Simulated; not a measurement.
# CdHOF (model structure): convergence and level of theory in optics, part 2 of 2

Aim: to see which settings the spectrum of CdHOF (model structure) depends on, and what each costs. The structure is a model built here, which may or may not match a known phase.

DFT, PBE, plane-wave PAW, default files, scalar-relativistic, independent-particle optical response without local fields.

So far. Step 4 (Spin-orbit coupling): The static polarisability hardly moves (0.8137 to 0.8146 Å), the least direct gap goes from 2.75 to 2.73 eV, the onset stays at 2.79 eV and the strongest peak stays at 13.9 eV, at 7.5 times the base run's time. Step 5 (Settings drawn wide): The static polarisability stays at 0.814 Å, the least direct gap stays at 2.75 eV, the onset stays at 2.79 eV and the strongest peak stays at 13.9 eV, at about the same cost.

### 6. Another setting tried

In this try the input is made faulty on purpose, to show what that does.

Contents of input.yaml:

```yaml
crystal:
  lattice:
    - [3.5665019487, 0.0, 0.0]
    - [1.7832509744, 3.0886812902, 0.0]
    - [0.0, 0.0, 29.875769194]
  atoms:
    - { symbol: Cd, position: [0.0, 0.0, 0.3133789582] }
    - { symbol: F, position: [0.3333333333, 0.3333333333, 0.2794421278] }
    - { symbol: O, position: [0.6666666667, 0.6666666667, 0.3493847546] }
    - { symbol: H, position: [0.6666666667, 0.6666666667, 0.3817825341] }
  periodic: [true, true, false]
kpoints:
  mp_grid: { grid: [9, 9, 1] }
scf:
  occupations: { method: fixed }
  max_iter: 60
hamiltonian:
  xc: pbe
  pseudopotentials: { kind: paw }
output:
  optics:
    e_range: [0, 15]
    de: 1.0
    sigma: 0.05
    nscf_kmesh: { grid: [15, 15, 1] }
    bands: { spectra_wanted_up_to: 15 }
```

On the command line:

```bash
$ dft run input.yaml --threads 4 --pin off --max-ram 8192MiB --backend cpu --events-out ev --progress --plain --runs-dir out
```

Wall time 41 s (4 threads of Arm Neoverse V2, shared host); peak memory 1.2 GiB.

The run finished. A setting was moved off its sound value on purpose, so it serves as a test and not as the result.

The fault put into the input: rows far coarser than the lines (output.optics.de = 1.0 and output.optics.sigma = 0.05).

The cure is to go back to the base run's input.

### 7. Coarser mesh, 6×6×1

The spectrum is a sum over the zone, so the mesh is the first thing to converge.

input.yaml: that of step 6 with these lines changed.

```diff
@@ -15,3 +15,2 @@
   occupations: { method: fixed }
-  max_iter: 60
 hamiltonian:
@@ -22,5 +21,5 @@
     e_range: [0, 15]
-    de: 1.0
-    sigma: 0.05
-    nscf_kmesh: { grid: [15, 15, 1] }
+    de: 0.05
+    sigma: 0.1
+    nscf_kmesh: { grid: [6, 6, 1] }
     bands: { spectra_wanted_up_to: 15 }
```

It took 15 s on 4 threads; peak memory 0.98 GiB; 58 s of CPU time.

Read-outs, printed or worked out from the files:

```
static polarisability along x                         : 0.8150 Å
onset (0.5 % absorbance, or the direct gap if higher) : 2.788 eV
peak absorbance                                       : 6.831 %
spectra valid up to                                   : 20.89 eV
program's estimate of the k-sum error in Im epsilon   : 0.15 %
electrons in the f-sum                                : 8.607
```

The absorbance of the free sheet has structure finer than the step of the table below, so its rows give means over 0.5 eV, whole bins alone (the curve runs from 0 to 15 eV). Peaks (eV: height): base run 9.10: 5.31, 10.60: 5.24, 11.35: 5.20, 12.10: 5.32, 13.00: 4.92, 13.85: 6.79; coarser mesh, 6×6×1 9.10: 5.31, 10.60: 5.25, 11.35: 5.20, 12.10: 5.32, 13.00: 4.92, 13.85: 6.79.

The runs together. The absorbance of the free sheet by photon energy; means over each step:

```
photon energy (eV)  base run (%)  coarser mesh, 6×6×1 (%)
               2.0             0                        0
               2.5        0.0408                   0.0408
               3.0         0.657                    0.656
               3.5         0.647                    0.647
               4.0         0.859                    0.859
               4.5          1.92                     1.92
               5.0          1.68                     1.68
               5.5          1.55                     1.54
               6.0          2.37                     2.37
               6.5          2.63                     2.63
               7.0          2.79                     2.79
               7.5          2.91                     2.91
               8.0          3.22                     3.22
               8.5          4.52                     4.52
               9.0          4.91                     4.91
               9.5          3.61                     3.61
              10.0          3.09                     3.09
              10.5          4.71                     4.71
              11.0          4.08                     4.08
              11.5          4.38                     4.39
              12.0          4.34                     4.34
              12.5          3.88                     3.88
              13.0          4.35                     4.35
              13.5          4.03                     4.04
              14.0          5.93                     5.94
              14.5          4.79                     4.80
```

The static polarisability hardly moves (0.8137 to 0.8150 Å), the least direct gap stays at 2.75 eV, the onset stays at 2.79 eV and the strongest peak stays at 13.9 eV, in 38 % of the base run's time.

### 8. Cost and result

Missteps, static runs and runs along another axis are left out of this table.

Times are for 4 threads of Arm Neoverse V2, shared host. Results by setting:

```
no.                  run  least direct gap on the mesh (eV)  static polarisability along x (Å)  strongest absorbance peak (eV)  onset (0.5 % absorbance, or the direct gap if higher) (eV)     time  memory (GiB)
  1             spectrum                              2.752                             0.8137                           13.87                                                       2.788     41 s           1.2
  2  spin-orbit coupling                              2.729                             0.8146                           13.89                                                       2.786  5.1 min           2.8
  3  settings drawn wide                              2.752                             0.8138                           13.87                                                       2.787     42 s           1.4
  4  coarser mesh, 6×6×1                              2.752                             0.8150                           13.87                                                       2.788     15 s          0.98
```

### 9. What came out

- static polarisability along x: 0.814 Å
- onset (0.5 % absorbance, or the direct gap if higher): 2.79 eV
- strongest absorbance peak: 13.9 eV
- peak absorbance: 6.83 %

What this shows: The static polarisability changes by under 1 % in “coarser mesh, 6×6×1”, “spin-orbit coupling” and “settings drawn wide”. In the base run the highest peak of the absorbance is 6.8 % of normally incident light, at 13.87 eV (E ∥ x, up to 15 eV). Excitons and phonon-assisted transitions are missing, and so are local fields; PBE gaps are as a rule too small, which pulls the onset down and the polarisability up. In the base run ε includes the program's bounded estimate of what the bands above those summed add. In the base run the cell is 29.9 Å high, and the in-plane polarisability is (ε − 1) times that height over 4π; a run in another cell uses its own height.

[Logs are printed without paths, hosts, clocks, repeated set-up lines and the standing remarks that a program may print on its own settings, such as how far it seeks lower states.]

[Hosts, paths, dates, database ids (printed as entryN), source tags and the programs' standing remarks are cut or masked in the printed files.]
